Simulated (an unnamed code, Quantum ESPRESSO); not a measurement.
# ErP (Fm-3m): from the cell to the phonon bands, part 3 of 4

Aim: the phonon dispersion of ErP (Fm-3m), checked by a second program.

Quantum ESPRESSO 7.5; DFT PBEsol, scalar-relativistic, plane waves, PseudoDojo norm-conserving, 4f in core pseudopotentials.

So far. Step 7 (Linear response on the mesh): The acoustic modes at Γ come out as far as 5.5 cm⁻¹ from zero, where they should vanish, a small numerical error. Step 9 (Dispersion): All branches are real along the path. The relaxed cell has a = 5.516 Å (conventional setting).

## Step 10: Sums over the zone

Sums over the zone need many more wavevectors than were solved, so the interpolation is sampled on a dense mesh.

Input file matdyn.in:

```
&input
   asr = 'crystal'
   flfrc = 'x.fc'
   dos = .true.
   fldos = 'x.dos'
   nk1 = 14
   nk2 = 14
   nk3 = 14
   deltaE = 1.0
   la2F = .true.
/
```

Started as:

```sh
matdyn.x -in matdyn.in > matdyn.out
```

Numbers of over 12 decimals in the logs are rounded to 6 here.

The program printed:

```text
[banner, memory and clock lines left out]
Program MATDYN v.7.5

 mass for atomic type   1 not given; uses mass from file x.fc
 mass for atomic type   2 not given; uses mass from file x.fc
 Norm of the difference between old and new effective charges:    0.000000

 Norm of the difference between old and new force-constants:   4.8177e-05

     Message from routine matdyn:
     Z* not found in file x.fc, TO-LO splitting at q=0 will be absent!
 Norm of the difference between old and new effective charges:    0.000000

 Norm of the difference between old and new force-constants:   0.000106232

 Norm of the difference between old and new effective charges:    0.000000

 Norm of the difference between old and new force-constants:   0.000199063

 Norm of the difference between old and new effective charges:    0.000000

 Norm of the difference between old and new force-constants:   0.000352031

 Norm of the difference between old and new effective charges:    0.000000

 Norm of the difference between old and new force-constants:   0.000471931

 Norm of the difference between old and new effective charges:    0.000000

 Norm of the difference between old and new force-constants:   0.000733329

 Norm of the difference between old and new effective charges:    0.000000

 Norm of the difference between old and new force-constants:   0.00120533

 Norm of the difference between old and new effective charges:    0.000000

 Norm of the difference between old and new force-constants:   0.00181128

 Norm of the difference between old and new effective charges:    0.000000

 Norm of the difference between old and new force-constants:   0.00246435

 Norm of the difference between old and new effective charges:    0.000000

 Norm of the difference between old and new force-constants:   0.00311815

 Norm of the difference between old and new effective charges:    0.000000

 Norm of the difference between old and new force-constants:   0.00375693

Note: The following floating-point exceptions are signalling: IEEE_UNDERFLOW_FLAG
```

Read from the output:

```
share of modes beyond 3i cm⁻¹ on the dense interpolated mesh : 0
zero-point energy per atom                                   : 36.12 meV
heat capacity at 300 K                                       : 22.92 J/(mol atoms K)
vibrational entropy at 300 K                                 : 31.07 J/(mol atoms K)
```

The phonon density of states has structure finer than the step of the table below, so its rows give means over 10 cm⁻¹, whole bins alone (the curve runs from 0 to 324 cm⁻¹). Peaks (cm⁻¹: height): total 108.0: 0.114, 130.0: 0.0346, 270.0: 0.119, 312.0: 0.0428; Er 108.0: 0.111, 130.0: 0.0339; P 270.0: 0.116, 312.0: 0.0418.

Tetrahedra. Phonon density of states against wavenumber; means over each step; values in 1/cm⁻¹/cell:

| wavenumber (cm⁻¹) | total | Er | P |
| --- | --- | --- | --- |
| 10 | 3.9e-5 | 3.3e-5 | 6.0e-6 |
| 20 | 2.2e-4 | 1.8e-4 | 3.1e-5 |
| 30 | 9.4e-4 | 8.1e-4 | 1.4e-4 |
| 40 | 0.00207 | 0.00179 | 2.8e-4 |
| 50 | 0.00405 | 0.00355 | 5.1e-4 |
| 60 | 0.00740 | 0.00657 | 8.4e-4 |
| 70 | 0.0126 | 0.0114 | 0.00125 |
| 80 | 0.0208 | 0.0191 | 0.00172 |
| 90 | 0.0373 | 0.0349 | 0.00243 |
| 100 | 0.0625 | 0.0598 | 0.00277 |
| 110 | 0.0623 | 0.0608 | 0.00150 |
| 120 | 0.0147 | 0.0141 | 5.6e-4 |
| 130 | 0.0298 | 0.0292 | 6.7e-4 |
| 140 | 0.0280 | 0.0275 | 5.5e-4 |
| 150 | 0.0135 | 0.0132 | 2.3e-4 |
| 160 | 0.00280 | 0.00277 | 3.4e-5 |
| 170 | 1.0e-6 | 1.0e-6 | 0 |
| 180 | 0 | 0 | 0 |
| 190 | 0 | 0 | 0 |
| 200 | 0 | 0 | 0 |
| 210 | 0 | 0 | 0 |
| 220 | 0 | 0 | 0 |
| 230 | 0 | 0 | 0 |
| 240 | 0 | 0 | 0 |
| 250 | 0.00258 | 3.5e-4 | 0.00224 |
| 260 | 0.0410 | 0.00351 | 0.0375 |
| 270 | 0.0973 | 0.00397 | 0.0933 |
| 280 | 0.0513 | 0.00235 | 0.0490 |
| 290 | 0.0175 | 9.1e-4 | 0.0166 |
| 300 | 0.0327 | 9.8e-4 | 0.0317 |
| 310 | 0.0387 | 9.9e-4 | 0.0377 |

Harmonic thermodynamic functions per atom, summed over the density of states scaled to three modes an atom; melting is ignored. Thermodynamic functions:

| T (K) | F_vib (meV/atom) | S (J/mol-atom/K) | C_V (J/mol-atom/K) |
| --- | --- | --- | --- |
| 0 | 36.12 | 0 | 0 |
| 50 | 35.7 | 2.964 | 6.431 |
| 100 | 32.38 | 9.906 | 13.95 |
| 200 | 15.44 | 22.16 | 20.8 |
| 300 | -12.38 | 31.07 | 22.92 |
| 400 | -48.2 | 37.79 | 23.76 |
| 500 | -90.24 | 43.14 | 24.18 |
| 600 | -137.3 | 47.57 | 24.41 |
| 700 | -188.6 | 51.35 | 24.55 |
| 800 | -243.6 | 54.63 | 24.64 |
| 900 | -301.7 | 57.54 | 24.7 |
| 1000 | -362.7 | 60.14 | 24.75 |

At 300 K the heat capacity has reached 92 % of the Dulong-Petit value.

## Step 11: The same in the unnamed code

A second program on the same cell, potentials, cutoff and meshes tests the implementation of the phonon response, not its convergence. Its couplings are summed in its own way. Its k mesh is centred on Γ.

This step: DFT PBEsol, scalar-relativistic, plane waves, norm-conserving pseudopotentials, 4f in core (unnamed code).

Input file input.yaml:

```yaml
crystal:
  lattice:
    - [-2.7580071645, 0.0, 2.7580071645]
    - [0.0, 2.7580071645, 2.7580071645]
    - [-2.7580071645, 2.7580071645, 0.0]
  atoms:
    - { symbol: Er, position: [0.0, 0.0, 0.0] }
    - { symbol: P, position: [0.5, 0.5, 0.5] }
kpoints:
  mp_grid: { grid: [12, 12, 12] }
hamiltonian:
  xc: pbesol
  pseudopotentials:
    kind: nc
    paw: { Er: "pseudopotentials/pbe/nc/lanthanide_3plus/Er.nc.paw" }
    accuracy: standard
scf:
  occupations: { method: cold, width: 0.27211 }
output:
  eigenvalues: true
basis:
  ecutwfc: 598.65
phonons:
  method: dfpt
  qmesh: [4, 4, 4]
  temperatures: { t_max: 1000, t_step: 50 }
  qpath:
    path:
      - [[0.0, 0.0, 0.0], [0.0, 0.5, 0.5], [0.0, 0.625, 0.375]]
      - [[-0.375, 0.375, 0.0], [0.0, 0.0, 0.0], [0.0, 0.5, 0.0], [-0.25, 0.5, 0.25], [0.0, 0.5, 0.5]]
    npoints: 12
  electrical_resistivity: { temperatures: [77, 300], mesh: [24, 24, 24] }
```

Started as:

```sh
dft run input.yaml --threads 4 --pin off --max-ram 8192MiB --backend cpu --events-out ev --progress --plain --runs-dir out
```

The program printed:

```text
Warning: basis.ecutwfc = 598.65 eV is below the records' recommended 761.918815 eV, and the density's cutoff is lower with it unless basis.ecutrho_ratio is high enough to keep the records' density cutoff: compare with a run at a higher cutoff
Warning: <dir> the record states the generating functional pbe (its physics header spells it `PBE`), which answers neither for hamiltonian.xc's functional nor for the pbesol family's — results may be inconsistent (PPs are generated against a specific XC)
Engine: dft, aarch64-unknown-linux-gnu
Pseudopotentials: kind: nc
Pseudopotential: Er, nc, valence charge 11, recommended cutoff 761.918815 eV (normal), <dir>
Pseudopotential: P, nc, valence charge 5, recommended cutoff 598.650497 eV (normal), P.nc.paw (PseudoDojo's, or run here from an input of PseudoDojo's; its table is named by hamiltonian.pseudopotentials.accuracy)
Functional definition: PBEsol
  exchange = pbesol_x
  correlation = pbesol_c
Crystal: 2 atoms, lattice volume = 41.958 Å³
Basis set: ecut = 598.65 eV, 1411 PW (Γ), exchange–correlation on 64×64×64 points (8 copies of the dense FFT grid, shifted against one another)
Bands: 12, of which v1, the nominal top of the filled ones, is band 8 counted from 1 (7 counted from 0)
Symmetry: 48 space group operations
k-points: 72 of 1728
Non-local potential: Er, projectors of the file, l = 0: 2, l = 1: 2, l = 2: 2, l = 3: 1
Non-local potential: P, projectors of the file, l = 0: 2, l = 1: 2, l = 2: 2
Initial density: superposition of atomic densities (chi_scale 0.1, normalization cell, long waves kept (reshape's long-wave potential 0.00 eV rms))
Initial wavefunctions: pseudopotential atomic-orbital guess
Functional: x = pbesol(κ = 0.804, μ = 0.123457), c = pbesol(β = 0.046)
SCF iter   1: F=—  HF=-1417.168990 eV  |F-HF|=—  |Δ(HF+E_count)|=         —  Δρ=2.59e-2  dr2=3.43e-1  ethr=3.10e-3  ⟨swp⟩=5.1  Hψ=4868  notcnv=0
preconditioner: auto → Kerker (q_TF=auto, 2.323 Å⁻¹)  [metal: Δε(μ)=0.104 eV  Ē_g=8.192 eV  σ=0.272 eV  W_gap=0.27  n_scr=14 (ndim 8)  ℏωp=16.2 eV  f_vac=0.000  D(μ)=0.15/eV (n_scr^D=0)]
SCF iter   2: F=—  HF=-1417.124325 eV  |F-HF|=—  |Δ(HF+E_count)|=   4.47e-2  S|Δr|=    0.00e0  Δρ=1.52e-2  dr2=1.00e-1  ethr=2.14e-3  ⟨swp⟩=1.0  Hψ=1440  notcnv=0
preconditioner: auto → none  [insulator: Δε(μ)=0.233 eV  Ē_g=8.093 eV  σ=0.272 eV  W_gap=0.59  n_scr=14 (ndim 8)  ℏωp=16.2 eV  f_vac=0.000  D(μ)=0.17/eV (n_scr^D=0)  ε∞_Penn≈5.0]
SCF iter   3: F=—  HF=-1417.117183 eV  |F-HF|=—  |Δ(HF+E_count)|=   7.14e-3  S|Δr|=    0.00e0  Δρ=3.55e-3  dr2=1.10e-2  ethr=6.27e-4  ⟨swp⟩=1.0  Hψ=864  notcnv=0
SCF iter   4: F=—  HF=-1417.114110 eV  |F-HF|=—  |Δ(HF+E_count)|=   3.07e-3  S|Δr|=    0.00e0  Δρ=6.22e-4  dr2=1.79e-4  ethr=6.87e-5  ⟨swp⟩=2.0  Hψ=1132  notcnv=0
SCF iter   5: F=—  HF=-1417.114107 eV  |F-HF|=—  |Δ(HF+E_count)|=   2.73e-6  S|Δr|=    0.00e0  Δρ=1.73e-4  dr2=1.87e-5  ethr=1.12e-6  ⟨swp⟩=2.0  Hψ=1257  notcnv=0
SCF iter   6: F=—  HF=-1417.114102 eV  |F-HF|=—  |Δ(HF+E_count)|=   4.93e-6  S|Δr|=    0.00e0  Δρ=6.49e-5  dr2=3.24e-6  ethr=1.17e-7  ⟨swp⟩=2.4  Hψ=1252  notcnv=0
SCF iter   7: F=—  HF=-1417.114101 eV  |F-HF|=—  |Δ(HF+E_count)|=   1.29e-6  S|Δr|=    0.00e0  Δρ=4.51e-6  dr2=1.31e-8  ethr=2.03e-8  ⟨swp⟩=2.0  Hψ=1138  notcnv=0
SCF iter   8: F=—  HF=-1417.114102 eV  |F-HF|=—  |Δ(HF+E_count)|=   8.07e-7  S|Δr|=    0.00e0  Δρ=6.48e-7  dr2=2.21e-10  ethr=8.20e-11  ⟨swp⟩=2.2  Hψ=1370  notcnv=0
SCF iter   9: F=-1417.114102 eV  HF=-1417.114102 eV  |F-HF|=2.27e-12  |Δ(HF+E_count)|=  1.20e-10  S|Δr|=    0.00e0  Δρ=9.56e-8  dr2=2.56e-12  ethr=1.00e-12  ⟨swp⟩=5.0  Hψ=4589  notcnv=0
SCF 1 converged in 9 iterations: F = -1417.114102 eV  dr2 = 2.56e-12
Initial density: read from a saved state, or passed on in memory by an earlier SCF of this step, an earlier step, the calling program or the single point that the run made first
iter 1 solved again at ethr=1.99e-6 eV; its pass at ethr=3.10e-3 eV (dr2=3.19e-4 eV) is discarded
[...]
eigensolver tolerance schedule: the retry pair's looser diagonalisation over-reported the residual by 56074.08 of it (diagonalisation noise at an unbounded share of the residual, at the tolerance the schedule requests for it); recorded, not acted on — ethr = c·dr2/N_el stays at c = 1.0e-1
preconditioner: auto → Kerker (q_TF=auto, 2.323 Å⁻¹)  [metal: Δε(μ)=0.179 eV  Ē_g=8.012 eV  σ=0.272 eV  W_gap=0.47  n_scr=14 (ndim 8)  ℏωp=16.2 eV  f_vac=0.000  D(μ)=0.19/eV (n_scr^D=0)]
[...]
SCF iter   8: F=-1417.114102 eV  HF=-1417.114102 eV  |F-HF|=1.59e-12  |Δ(HF+E_count)|=  5.00e-12  S|Δr|=    0.00e0  Δρ=6.48e-8  dr2=2.43e-12  ethr=1.00e-12  ⟨swp⟩=2.9  Hψ=1531  notcnv=0
SCF 2 converged in 8 iterations: F = -1417.114102 eV  dr2 = 2.43e-12
phonons: the bands overlap, so this run is a metal and interpolates without the dipole-dipole term. If the crystal is really an insulator or semiconductor, its LO-TO splitting is missing
NSCF: frozen V_eff on 72 k-points
NSCF: frozen V_eff on 163 k-points
DFPT response loops at q = (0, 0, 0) (fractional): preconditioner auto → Kerker (q_TF=auto, 2.323 Å⁻¹) (partly filled bands, converged f_vac=0.000); β = 1.00, the filter's whole step (`scf.mixing.beta` (0.50) is not read by the response loops under this deck's `scf.mixing.preconditioner`; to damp them name `kerker` or `kerker_dos`, under which they read `scf.mixing.beta`, and type it under 1.00, their step now; both keys bind the ground state too); Broyden in place of MSR1
NSCF: frozen V_eff on 1872 k-points
DFPT response loops at q = (0, 0, 0.25) (fractional): mixed as the last ones told, above
NSCF: frozen V_eff on 952 k-points
DFPT response loops at q = (0, 0, -0.5) (fractional): mixed as the last ones told, above
NSCF: frozen V_eff on 1020 k-points
DFPT response loops at q = (0, 0.25, 0.25) (fractional): mixed as the last ones told, above
NSCF: frozen V_eff on 3456 k-points
DFPT response loops at q = (0, 0.25, -0.5) (fractional): mixed as the last ones told, above
NSCF: frozen V_eff on 1872 k-points
DFPT response loops at q = (0, 0.25, -0.25) (fractional): mixed as the last ones told, above
NSCF: frozen V_eff on 560 k-points
DFPT response loops at q = (0, -0.5, -0.5) (fractional): mixed as the last ones told, above
NSCF: frozen V_eff on 1020 k-points
DFPT response loops at q = (0.25, -0.5, -0.25) (fractional): mixed as the last ones told, above
SCF iter   1: F=—  HF=-1417.168990 eV  |F-HF|=—  |Δ(HF+E_count)|=         —  Δρ=2.59e-2  dr2=3.43e-1  ethr=3.10e-3  ⟨swp⟩=5.1  Hψ=4868  notcnv=0
[...]
SCF 3 converged in 9 iterations: F = -1417.114102 eV  dr2 = 2.57e-12
NSCF: frozen V_eff on 72 k-points
NSCF: frozen V_eff on 72 k-points
[...]
SCF converged after 9 iterations
Stability not checked: this state was not tested for a lower state beside it, because cold or Methfessel-Paxton smearing, or corrected tetrahedra, fill the levels in a way that the test cannot read (fill_not_monotonic; see scf.lower_state_search)
Free energy (F): -1417.114102 eV
Harris-Foulkes:  -1417.114102 eV  (|F-HF|=2.27e-12)
Internal energy: -1417.117285 eV  (E = F + TS)
E sigma→0 (E₀):  -1417.115163 eV
Entropy (-TS):   0.003183 eV (1.592 meV/atom)
Fermi energy:    10.283665 eV
--- Per-component energies (eV) ---
  E_band       = -109.516764
  E_kinetic    = 373.578947
  E_local      = -595.086189  (includes V_loc(G=0)·N_el)
  E_nonlocal   = 23.015341
  E_hartree    = 179.691753
  E_xc         = -368.128450
  E_vxc        = -270.408359  (∫ρ·V_xc dr)
  E_ewald      = -1030.188686
  E_smearing   = 0.003183  (= −TS)
  E_closure    = -0.000000  (closes the sum)
  Σ components = -1417.114102   (vs F -1417.114102, Δ=0.00e0)
--- Band table (eV; the first three rows and the last of 72) ---
  k-point 0: bands = [... 4 lower, -0.5490, 10.9101, 10.9101, 10.9101, 11.8564, 11.8564, 11.8564, 12.7372]
  k-point 1: bands = [... 4 lower, -0.4437, 10.1520, 10.4165, 10.4165, 12.0504, 12.0504, 12.1849, 13.3164]
  k-point 2: bands = [... 4 lower, -0.1410, 8.9271, 9.6673, 9.6673, 12.4486, 12.4486, 12.4646, 14.4932]
  k-point 71: bands = [... 4 lower, 1.1531, 7.7787, 7.9088, 7.9088, 13.5254, 13.5254, 14.3884, 16.1879]
--- Phonons (Γ-DFPT): 2 representative perturbations + reference (Σ response iterations 7) ---
  ASR residual: 2.005e-5 → 0.000e0 eV/Å²; symmetrization residual: 2.927e-8 eV/Å²
  ASR residual per site (eV/Å²): 1.77e-5 2.00e-5
  Γ frequencies (cm⁻¹): 0.00 0.00 0.00 249.43 249.43 249.43
--- Phonons (arbitrary-q DFPT): 8 irreducible q on the 4×4×4 mesh ---
  q = [0.0000, 0.0000, 0.0000] (star 1, of the zone-centre solve; hermiticity 9.79e-9, symmetrization 9.06e-15): -0.00 0.00 0.00 249.43 249.43 249.43
  q = [0.0000, 0.0000, 0.2500] (star 8, 2 solved perturbations on 936 of 1728 k-point pairs; hermiticity 1.21e-9, symmetrization 3.20e-10, the responses' own estimated error 1.3e-7 eV/Å²): 76.49 76.49 109.77 260.95 260.95 313.05
  q = [0.0000, 0.0000, -0.5000] (star 4, 2 solved perturbations on 476 of 1728 k-point pairs; hermiticity 5.32e-10, symmetrization 2.24e-10, the responses' own estimated error 1.3e-7 eV/Å²): 106.45 106.45 163.29 268.43 268.43 321.56
  q = [0.0000, 0.2500, 0.2500] (star 6, 4 solved perturbations in 1608 linear systems a pass and spin channel, the states on 510 of 1728 k-point pairs; hermiticity 2.88e-10, symmetrization 1.48e-10, the responses' own estimated error 1.4e-7 eV/Å²): 63.06 63.06 121.69 261.41 261.41 300.16
  q = [0.0000, 0.2500, -0.5000] (star 24, 4 solved perturbations in 5328 linear systems a pass and spin channel, the states on 1728 of 1728 k-point pairs; hermiticity 1.03e-9, symmetrization 4.31e-10, the responses' own estimated error 1.4e-7 eV/Å²): 99.87 108.13 132.85 265.66 282.21 305.88
  q = [0.0000, 0.2500, -0.2500] (star 12, 4 solved perturbations in 2892 linear systems a pass and spin channel, the states on 936 of 1728 k-point pairs; hermiticity 5.98e-10, symmetrization 3.10e-10, the responses' own estimated error 1.4e-7 eV/Å²): 85.37 106.53 144.25 271.61 279.63 311.58
  q = [0.0000, -0.5000, -0.5000] (star 3, 4 solved perturbations in 886 linear systems a pass and spin channel, the states on 280 of 1728 k-point pairs; hermiticity 6.69e-10, symmetrization 1.57e-10, the responses' own estimated error 1.4e-7 eV/Å²): 89.39 89.39 112.39 255.03 255.03 294.64
  q = [0.2500, -0.5000, -0.2500] (star 6, 4 solved perturbations in 1544 linear systems a pass and spin channel, the states on 510 of 1728 k-point pairs; hermiticity 6.44e-10, symmetrization 2.35e-10, the responses' own estimated error 1.4e-7 eV/Å²): 102.46 102.46 130.51 285.53 285.53 294.18
  sum rule: each row above includes the acoustic sum rule's correction from the zone centre's row sums; it moved no ω² by more than (0.42 cm⁻¹)²
  mesh force constants: q→R imaginary residual 3.43e-18; ASR residual 2.005e-5 → 0.000e0 eV/Å²; symmetrization residual 7.105e-15 eV/Å²
  interpolated dispersion: 74 rows × 6 modes
  density of states and harmonic sums: on the 20×20×20 q-mesh, interpolated from the force constants of a 4×4×4 supercell (no non-analytic term)
  largest difference from the sums on the solved wave vectors: F 1.24e-2 eV, S 1.64e-5 and C_V 4.01e-6 eV/K
  zero-point energy: 0.072190 eV/cell   skipped modes (ω ≤ 0): 3   left out of the sums: 6.25e-5 of the cell's modes: C_V's classical limit lies that fraction below 3 k_B per atom; for a crystal, a wire or a layer, F and S can be off by more, and a phonons.interpolated_qmesh denser along its periods is the remedy for the sampling
--- Electrical resistivity: potentials and phonons of a 4×4×4 supercell ---
  scattering by harmonic phonons alone, with no dipole-dipole term; scattering by other electrons, impurities, surfaces and spin disorder is left out, and so is spin–orbit coupling
  the resistivity is that of a variational response, whose dependence on the energy is improved iteratively
  at the Fermi level of each mesh (of a tensor a third of its trace):
           mesh   spin    states/(eV spin)  plasma energy (eV)         λ      λ_tr    ħω_log (meV)
       24×24×24                     0.1153              2.8048    0.1177    0.1277          25.541
       12×12×12                     0.1053              2.5877    0.1075    0.1149          25.882
          6×6×6                     0.1460              2.1734    0.1331    0.1373          27.478
  resistivity on the deck's mesh, µΩ·cm:
     T (K)       trace/3  mesh converged            xx            yy            zz    lowest order   relaxation time
     77.00      1.1696e0              no      1.1696e0      1.1696e0      1.1695e0        1.5372e0          1.1475e0
    300.00      1.6974e1              no      1.6974e1      1.6974e1      1.6974e1        1.7487e1          1.6024e1
  mean free path at 77 K (of a tensor a third of its trace): 485 nm by what each carries, 403 by the Fermi surface alone
  Hall coefficient in a weak field at 77 K (a third of the trace): 1.481e-9 m³/C (as a tensor it moves by 0.6 % between the two finest meshes); by each state's relaxation time: 7.358e-10 m³/C; by a constant relaxation time: -7.342e-10 m³/C
  mean free path at 300 K (of a tensor a third of its trace): 29.6 nm by what each carries, 27.8 by the Fermi surface alone
  Hall coefficient in a weak field at 300 K (a third of the trace): 2.948e-10 m³/C (as a tensor it moves by 27.6 % between the two finest meshes); by each state's relaxation time: (none: it, or that of a finer mesh, parts from a neighbouring mesh's by over half of the finer one's); by a constant relaxation time: -7.316e-10 m³/C
  the resistivity times a path that all electrons share, by the Fermi surface of the deck's mesh alone (a third of the trace): 4.713e-15 Ω·m²
  not converged in the mesh (λ; λ_tr; the resistivity at 77 K by 6.11 %; the resistivity at 300 K by 6.60 %): between neighbouring meshes, the two finest first, λ moves by 8.66 % and 23.86 %, λ_tr by 10.02 % and 19.47 % and the resistivity by up to 6.60 % and 63.99 %; an estimate, no bound, puts it up to 4.7e-8 % above the Boltzmann equation's exact value after up to 4 iterations (at most 30 are made, fewer where the estimate is under 1.0e-6 % of each spin channel's own resistivity)
  vibrations of 64 cells: unjudged by the run; compare a larger repeat
  the changes of the potential over all sites missed a rigid shift's by 0.00 % (the site terms' by 0.00 %)
  at the force constants' own smearing the fine mesh and the k-points of their solves give squared frequencies that differ by 0.3 % of the larger at the most, at (0, 0.25, 0.25)
```

Elapsed: 5.8 min, on 4 threads; peak memory 4.3 GiB; 23 min of CPU time.

This step gave:

```yaml
sum_rule_residual_before_enforcement: 2.00e-5 eV/Å²
logarithmic_mean_frequency: 169.9 cm⁻¹
electron_phonon_coupling_constant: 0.1177
logarithmic_mean_frequency_weighted_by_the_coupling: 296.4 K
highest_optical_zone_centre_mode_no_lo_to_term: 249.4 cm⁻¹
lowest_optical_zone_centre_mode: 249.4 cm⁻¹
lowest_mode_on_the_q_mesh_acoustic_ones_at_the_zone_centre_apart: 63.06 cm⁻¹
zero_point_energy_per_atom: 36.1 meV
vibrational_entropy_at_300_k: 31.1 J/(mol atoms K)
```

[end of part 3 of 4]

[Host names and launcher messages were left out of these logs when they were recorded.]

[Logs are printed without paths, hosts, clocks, repeated set-up lines and the standing remarks that a program may print on its own settings, such as how far it seeks lower states.]

[Hosts, paths, dates, database ids (printed as entryN), source tags and the programs' standing remarks are cut or masked in the printed files.]
